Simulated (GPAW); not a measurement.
# A GW run on Ca2Ge (Fm-3m) in GPAW, with inputs changed

Aim: change inputs of a GW run on Ca2Ge (Fm-3m) and see what moves.

Calculated with GPAW 26.7.0; LDA and many-body steps on it, plane waves.

### 1. Starting point

The structure is cubic, space group Fm-3m (No. 225). The conventional cell has a = 7.187 Å, b = 7.187 Å, c = 7.187 Å, α = 90.00°, β = 90.00°, γ = 90.00°. Nearest to Ca lie 4 Ge at 3.11 Å. Nearest to Ge lie 8 Ca at 3.11 Å. Farther neighbours are not listed.

Coordinates:

```cif
data_structure
_symmetry_space_group_name_H-M 'P 1'
_symmetry_Int_Tables_number 1
_cell_length_a 5.0823
_cell_length_b 5.0823
_cell_length_c 5.0823
_cell_angle_alpha 60.000
_cell_angle_beta 60.000
_cell_angle_gamma 60.000
_cell_volume 92.82
loop_
_atom_site_label
_atom_site_type_symbol
_atom_site_fract_x
_atom_site_fract_y
_atom_site_fract_z
_atom_site_occupancy
Ca1 Ca 0.75000 0.75000 0.75000 1
Ca2 Ca 0.25000 0.25000 0.25000 1
Ge3 Ge 0.00000 0.00000 0.00000 1
```

The cell and positions are those that the Materials Project relaxed with its own functionals (PBE, PBE+U or r2SCAN), kept fixed.

### 2. Base

This step: GPAW 26.7.0; G0W0 on LDA, plane waves, PAW.

G0W0 replaces the xc potential by the self-energy, built once from these orbitals. Only a window of levels is corrected, while the sums run over the empty bands that the input names.

Input file run.py:

```python
import json
import numpy as np
from gpaw.mpi import world
from gpaw.response.g0w0 import G0W0

gw = G0W0('full.gpw',
    filename='gw',
    kpts=[0, 5],
    bands=(10, 14),
    ecut=39,
    nbands=51,
    integrate_gamma='WS',
    ppa=True)
gw.calculate()
res = {mode: {k: v for k, v in r.items() if k != 'sigma_eskwn'}
       for mode, r in gw.all_results.items()}

if world.rank == 0:
    with open('result.json', 'w') as f:
        json.dump(res, f, default=lambda x: x.tolist())
```

On the command line:

```console
$ mpirun -n 4 gpaw python run.py
```

Numbers of over 12 decimals in the logs are rounded to 6 here.

The log of the run:

```text
Using integrator: PointIntegrator
FrequencyGridDescriptor(from 0.000+0.000j to 0.000+27.211j eV, 2 points)
Nonperiodic BCs:  [False False False]
Using integrator: PointIntegrator
FrequencyGridDescriptor(from 0.000+0.000j to 0.000+27.211j eV, 2 points)
Nonperiodic BCs:  [False False False]
  ___  _ _ _
 |   || | | |
 | | || | | |
 |__ ||_____|
 |___|

BZ k-points: Symmetries present (total): 48

  [... matrices ...]
64 k-points: 4 x 4 x 4 Monkhorst-Pack grid + [1/8,1/8,1/8]
8 k-points in the irreducible part of the Brillouin zone
       k-points in crystal coordinates                weights
   0:     0.00000000    0.00000000    0.00000000          1/64
   1:     0.25000000    0.25000000    0.00000000          6/64
   2:     0.25000000    0.25000000    0.25000000          8/64
   3:     0.50000000    0.25000000   -0.25000000          6/64
   4:     0.50000000    0.25000000    0.25000000         12/64
   5:     0.50000000    0.50000000    0.00000000          3/64
   6:     0.50000000    0.50000000    0.25000000         24/64
   7:     0.50000000    0.50000000    0.50000000          4/64

Distributing spins, k-points and bands (1 x 2 x 4) over 4 processes
Number of blocks: 1

Quasi particle states:
k-points (IBZ indices): [0, 5]
Band range: (10, 14)
  [... matrices ...]
Computational parameters:
Plane wave cut-off: 39 eV
Number of bands: 51
Coulomb cutoff: None
Broadening: 0.1 eV

fxc modes: GW
Kernel: RPA
Using Godby-Needs plasmon-pole approximation:
  Fitting energy: i*E0, E0 = 1.000 Hartree
Summing all q:

Calculating screened Coulomb potential
No Coulomb truncation
FrequencyGridDescriptor(from 0.000+0.000j to 0.000+27.211j eV, 2 points)
Removing empty qpoint cache files...

Calculating chi0 body with:
    Ground state adapter containing:
    Number of spins: 1
    Number of kpoints: 64
    Number of irreducible kpoints: 8
    Number of completely occupied states: 12
    Number of partially occupied states: 12
    Occupied states memory: 2.861023 M / cpu

    Linear response parametrization:
    q_c: [0.0, 0.0, 0.0]
    Number of frequency points: 2
    Planewave cutoff: 39.0
    Number of bands: 51
    Number of planewaves: 59
    Broadening (eta): 1e-06
    comm.size: 4
    kncomm.size: 4
    blockcomm.size: 1

    Memory estimate of potentially large arrays:
        chi0_wGG: 0.106232 M / cpu
Integrating chi0 body.

Symmetries of q_c:
    Direct symmetries (Uq -> q): 48
    Indirect symmetries (TUq -> q): 0
In total 48 allowed symmetries.

  [... matrices ...]
8 groups of equivalent kpoints. 87.5% reduction.

Integral kind: response function
Integrating chi0 head and wings.

Symmetries of q_c:
    Direct symmetries (Uq -> q): 48
    Indirect symmetries (TUq -> q): 0
In total 48 allowed symmetries.

  [... matrices ...]
8 groups of equivalent kpoints. 87.5% reduction.

Integral kind: response function wings

Calculating chi0 body with:
    Ground state adapter containing:
    Number of spins: 1
    Number of kpoints: 64
    Number of irreducible kpoints: 8
    Number of completely occupied states: 12
    Number of partially occupied states: 12
    Occupied states memory: 2.861023 M / cpu

    Linear response parametrization:
[... the further q-points ...]

Results:
f:      Occupation numbers
eps:     KS-eigenvalues [eV]
vxc:     KS vxc [eV]
exx:     Exact exchange [eV]
sigma:   Self-energies [eV]
dsigma:  Self-energy derivatives
Z:       Renormalization factors
qp:      QP-energies [eV]

k-point 0 (0): (0.000, 0.000, 0.000)                GW
band       f     eps     vxc     exx   sigma  dsigma       Z      qp
                                                                   GW
  10   1.000   3.068 -11.731 -12.432   1.257  -0.315   0.761   3.491
  11   1.000   3.068 -11.731 -12.432   1.257  -0.315   0.761   3.491
  12   0.000   4.619 -10.181  -6.623  -2.890  -0.278   0.782   5.142
  13   0.000   5.273 -12.805  -6.468  -4.332  -0.315   0.760   6.797

k-point 1 (5): (0.500, 0.500, 0.000)                GW
band       f     eps     vxc     exx   sigma  dsigma       Z      qp
                                                                   GW
  10   1.000   3.441 -11.608 -12.846   1.440  -0.309   0.764   3.595
  11   1.000   3.441 -11.608 -12.846   1.440  -0.309   0.764   3.596
  12   0.000   3.990  -8.840  -5.064  -3.131  -0.289   0.776   4.491
  13   0.000   5.095 -11.639  -6.363  -3.853  -0.302   0.768   6.188
```

The job ended after 11 s (4 MPI ranks of Arm Neoverse V2, shared host; peak memory 0.96 GiB; 45 s of CPU time).

This step gave:

- G0W0 gap on the points computed: 0.8950 eV
- least direct G0W0 gap on the computed points: 0.8950 eV
- Z at the valence top: 0.7642
- Z at the conduction bottom: 0.7761
- starting gap on the mesh: 0.5484 eV
- k of the valence top: 0.5, 0.5, 0
- k of the conduction bottom: 0.5, 0.5, 0

The gap on the mesh goes from 0.55 eV to 0.89 eV, a correction of +0.35 eV.

### 3. Low response cutoff

run.py, as its differences from that of step 2:

```diff
@@ -9,4 +9,4 @@
     bands=(10, 14),
-    ecut=39,
-    nbands=51,
+    ecut=30,
+    nbands=79,
     integrate_gamma='WS',
```

On the command line:

```console
$ mpirun -n 4 gpaw python run.py
```

The log of the run:

```text
Using integrator: PointIntegrator
FrequencyGridDescriptor(from 0.000+0.000j to 0.000+27.211j eV, 2 points)
Nonperiodic BCs:  [False False False]
Using integrator: PointIntegrator
FrequencyGridDescriptor(from 0.000+0.000j to 0.000+27.211j eV, 2 points)
Nonperiodic BCs:  [False False False]
  ___  _ _ _
 |   || | | |
 | | || | | |
 |__ ||_____|
 |___|

BZ k-points: Symmetries present (total): 48

  [... matrices ...]
64 k-points: 4 x 4 x 4 Monkhorst-Pack grid + [1/8,1/8,1/8]
8 k-points in the irreducible part of the Brillouin zone
       k-points in crystal coordinates                weights
   0:     0.00000000    0.00000000    0.00000000          1/64
   1:     0.25000000    0.25000000    0.00000000          6/64
   2:     0.25000000    0.25000000    0.25000000          8/64
[...]
6:     0.50000000    0.50000000    0.25000000         24/64
   7:     0.50000000    0.50000000    0.50000000          4/64

Distributing spins, k-points and bands (1 x 2 x 4) over 4 processes
Number of blocks: 1

Quasi particle states:
k-points (IBZ indices): [0, 5]
Band range: (10, 14)
  [... matrices ...]
Computational parameters:
Plane wave cut-off: 30 eV
Number of bands: 79
Coulomb cutoff: None
Broadening: 0.1 eV

fxc modes: GW
Kernel: RPA
Using Godby-Needs plasmon-pole approximation:
  Fitting energy: i*E0, E0 = 1.000 Hartree
Summing all q:

Calculating screened Coulomb potential
No Coulomb truncation
FrequencyGridDescriptor(from 0.000+0.000j to 0.000+27.211j eV, 2 points)
Removing empty qpoint cache files...

Calculating chi0 body with:
    Ground state adapter containing:
    Number of spins: 1
    Number of kpoints: 64
    Number of irreducible kpoints: 8
    Number of completely occupied states: 12
    Number of partially occupied states: 12
[...]
Number of frequency points: 2
    Planewave cutoff: 30.0
    Number of bands: 79
    Number of planewaves: 27
    Broadening (eta): 1e-06
    comm.size: 4
    kncomm.size: 4
    blockcomm.size: 1

    Memory estimate of potentially large arrays:
        chi0_wGG: 0.022247 M / cpu
Integrating chi0 body.

Symmetries of q_c:
    Direct symmetries (Uq -> q): 48
    Indirect symmetries (TUq -> q): 0
In total 48 allowed symmetries.

  [... matrices ...]
8 groups of equivalent kpoints. 87.5% reduction.

Integral kind: response function
Integrating chi0 head and wings.

Symmetries of q_c:
    Direct symmetries (Uq -> q): 48
    Indirect symmetries (TUq -> q): 0
In total 48 allowed symmetries.

  [... matrices ...]
8 groups of equivalent kpoints. 87.5% reduction.

Integral kind: response function wings

Calculating chi0 body with:
    Ground state adapter containing:
    Number of spins: 1
    Number of kpoints: 64
    Number of irreducible kpoints: 8
    Number of completely occupied states: 12
    Number of partially occupied states: 12
    Occupied states memory: 2.861023 M / cpu

    Linear response parametrization:
[... the further q-points ...]

Results:
f:      Occupation numbers
eps:     KS-eigenvalues [eV]
vxc:     KS vxc [eV]
exx:     Exact exchange [eV]
sigma:   Self-energies [eV]
dsigma:  Self-energy derivatives
Z:       Renormalization factors
qp:      QP-energies [eV]

k-point 0 (0): (0.000, 0.000, 0.000)                GW
band       f     eps     vxc     exx   sigma  dsigma       Z      qp
                                                                   GW
  10   1.000   3.068 -11.731 -12.432   1.069  -0.313   0.762   3.348
  11   1.000   3.068 -11.731 -12.432   1.069  -0.313   0.762   3.348
  12   0.000   4.619 -10.181  -6.623  -3.116  -0.279   0.782   4.965
[...]
k-point 1 (5): (0.500, 0.500, 0.000)                GW
band       f     eps     vxc     exx   sigma  dsigma       Z      qp
                                                                   GW
[...]
12   0.000   3.990  -8.840  -5.064  -3.380  -0.290   0.775   4.297
  13   0.000   5.095 -11.639  -6.363  -4.093  -0.304   0.767   6.002
```

Elapsed: 15 s, on 4 MPI ranks; peak memory 1.2 GiB.

This step gave:

```yaml
g0w0_gap_on_the_points_computed: 0.8400 eV
least_direct_g0w0_gap_on_the_computed_points: 0.8400 eV
z_at_the_valence_top: 0.7657
z_at_the_conduction_bottom: 0.7751
starting_gap_on_the_mesh: 0.5484 eV
k_of_the_valence_top: 0.5, 0.5, 0
k_of_the_conduction_bottom: 0.5, 0.5, 0
```

### 4. No empty band in the sums

run.py, as its differences from that of step 3:

```diff
@@ -9,4 +9,4 @@
     bands=(10, 14),
-    ecut=30,
-    nbands=79,
+    ecut=52,
+    nbands=12,
     integrate_gamma='WS',
```

On the command line:

```console
$ mpirun -n 4 gpaw python run.py
```

The log of the run:

```text
Using integrator: PointIntegrator
FrequencyGridDescriptor(from 0.000+0.000j to 0.000+27.211j eV, 2 points)
Nonperiodic BCs:  [False False False]
Using integrator: PointIntegrator
FrequencyGridDescriptor(from 0.000+0.000j to 0.000+27.211j eV, 2 points)
Nonperiodic BCs:  [False False False]
  ___  _ _ _
 |   || | | |
 | | || | | |
 |__ ||_____|
 |___|

BZ k-points: Symmetries present (total): 48

  [... matrices ...]
64 k-points: 4 x 4 x 4 Monkhorst-Pack grid + [1/8,1/8,1/8]
8 k-points in the irreducible part of the Brillouin zone
       k-points in crystal coordinates                weights
   0:     0.00000000    0.00000000    0.00000000          1/64
   1:     0.25000000    0.25000000    0.00000000          6/64
   2:     0.25000000    0.25000000    0.25000000          8/64
[...]
6:     0.50000000    0.50000000    0.25000000         24/64
   7:     0.50000000    0.50000000    0.50000000          4/64

Distributing spins, k-points and bands (1 x 2 x 4) over 4 processes
Number of blocks: 1

Quasi particle states:
k-points (IBZ indices): [0, 5]
Band range: (10, 14)
  [... matrices ...]
Computational parameters:
Plane wave cut-off: 52 eV
Number of bands: 12
Coulomb cutoff: None
Broadening: 0.1 eV

fxc modes: GW
Kernel: RPA
Using Godby-Needs plasmon-pole approximation:
  Fitting energy: i*E0, E0 = 1.000 Hartree
Summing all q:

Calculating screened Coulomb potential
No Coulomb truncation
FrequencyGridDescriptor(from 0.000+0.000j to 0.000+27.211j eV, 2 points)
Removing empty qpoint cache files...

Calculating chi0 body with:
    Ground state adapter containing:
    Number of spins: 1
    Number of kpoints: 64
    Number of irreducible kpoints: 8
    Number of completely occupied states: 12
    Number of partially occupied states: 12
[...]
Number of frequency points: 2
    Planewave cutoff: 52.0
    Number of bands: 12
    Number of planewaves: 65
    Broadening (eta): 1e-06
    comm.size: 4
    kncomm.size: 4
    blockcomm.size: 1

    Memory estimate of potentially large arrays:
        chi0_wGG: 0.128937 M / cpu
Integrating chi0 body.

Symmetries of q_c:
    Direct symmetries (Uq -> q): 48
    Indirect symmetries (TUq -> q): 0
In total 48 allowed symmetries.

  [... matrices ...]
8 groups of equivalent kpoints. 87.5% reduction.

Integral kind: response function
Integrating chi0 head and wings.

Symmetries of q_c:
    Direct symmetries (Uq -> q): 48
    Indirect symmetries (TUq -> q): 0
In total 48 allowed symmetries.

  [... matrices ...]
8 groups of equivalent kpoints. 87.5% reduction.

Integral kind: response function wings

Calculating chi0 body with:
    Ground state adapter containing:
    Number of spins: 1
    Number of kpoints: 64
    Number of irreducible kpoints: 8
    Number of completely occupied states: 12
    Number of partially occupied states: 12
    Occupied states memory: 2.861023 M / cpu

    Linear response parametrization:
[... the further q-points ...]

Results:
f:      Occupation numbers
eps:     KS-eigenvalues [eV]
vxc:     KS vxc [eV]
exx:     Exact exchange [eV]
sigma:   Self-energies [eV]
dsigma:  Self-energy derivatives
Z:       Renormalization factors
qp:      QP-energies [eV]

k-point 0 (0): (0.000, 0.000, 0.000)                GW
band       f     eps     vxc     exx   sigma  dsigma       Z      qp
                                                                   GW
  10   1.000   3.068 -11.731 -12.432     nan     nan     nan     nan
  11   1.000   3.068 -11.731 -12.432     nan     nan     nan     nan
  12   0.000   4.619 -10.181  -6.623     nan     nan     nan     nan
[...]
k-point 1 (5): (0.500, 0.500, 0.000)                GW
band       f     eps     vxc     exx   sigma  dsigma       Z      qp
                                                                   GW
[...]
12   0.000   3.990  -8.840  -5.064     nan     nan     nan     nan
  13   0.000   5.095 -11.639  -6.363     nan     nan     nan     nan
```

The job ended after 5.9 s (4 MPI ranks; peak memory 0.97 GiB; 23 s of CPU time).

The run ended normally, though the input holds a fault or crude settings.

The fault put into this input: no empty band in the sums.

### 5. Side by side

Times are wall times on 4 MPI ranks of Arm Neoverse V2, shared host, good to a factor of about two.

| run | mesh | bands | screening cutoff (eV) | DFT gap (eV) | gap on the mesh (eV) | direct (eV) | time |
| --- | --- | --- | --- | --- | --- | --- | --- |
| base | 4×4×4 | 51 | 39 | 0.548 | 0.895 | 0.895 | 11 s |
| low response cutoff | 4×4×4 | 79 | 30 | 0.548 | 0.840 | 0.840 | 15 s |

### 6. Summary of results

```yaml
base: 0.895 eV
low_response_cutoff: 0.840 eV
known_limits: not at the basis limit; no spin-orbit coupling; coarse k mesh
```

In words: Low response cutoff: −0.055 eV against base (keys changed: ecut_chi and nbands; the shift is their joint effect). Bands and cutoff are finite, so the gap is not at the basis limit. The miss can reach some tenths of an eV and take either sign; the mesh is an error of its own. These stock PAW sets were not made for GW; the filled d or f shell of Ge lies in the frozen core, which bears on start and correction. In the G0W0 runs levels were corrected at 2 k points alone, so a gap called «on the mesh» is the least over those, and an edge elsewhere would be missed. The 4×4×4 mesh is coarse for this cell, which bears on the long-range parts of exchange and screening. The many-body steps are scalar-relativistic: spin-orbit coupling is not in them.

[Paths, hosts, dates, memory and timing lines, banners, echoed tables and standing remarks are left out of the program output.]

[Logs are printed without paths, hosts, clocks, repeated set-up lines and the standing remarks that a program may print on its own settings, such as how far it seeks lower states.]

[Runs of the session that timed out or met a known fault of the program may be left out.]

[Hosts, paths, dates, database ids (printed as entryN), source tags and the programs' standing remarks are cut or masked in the printed files.]
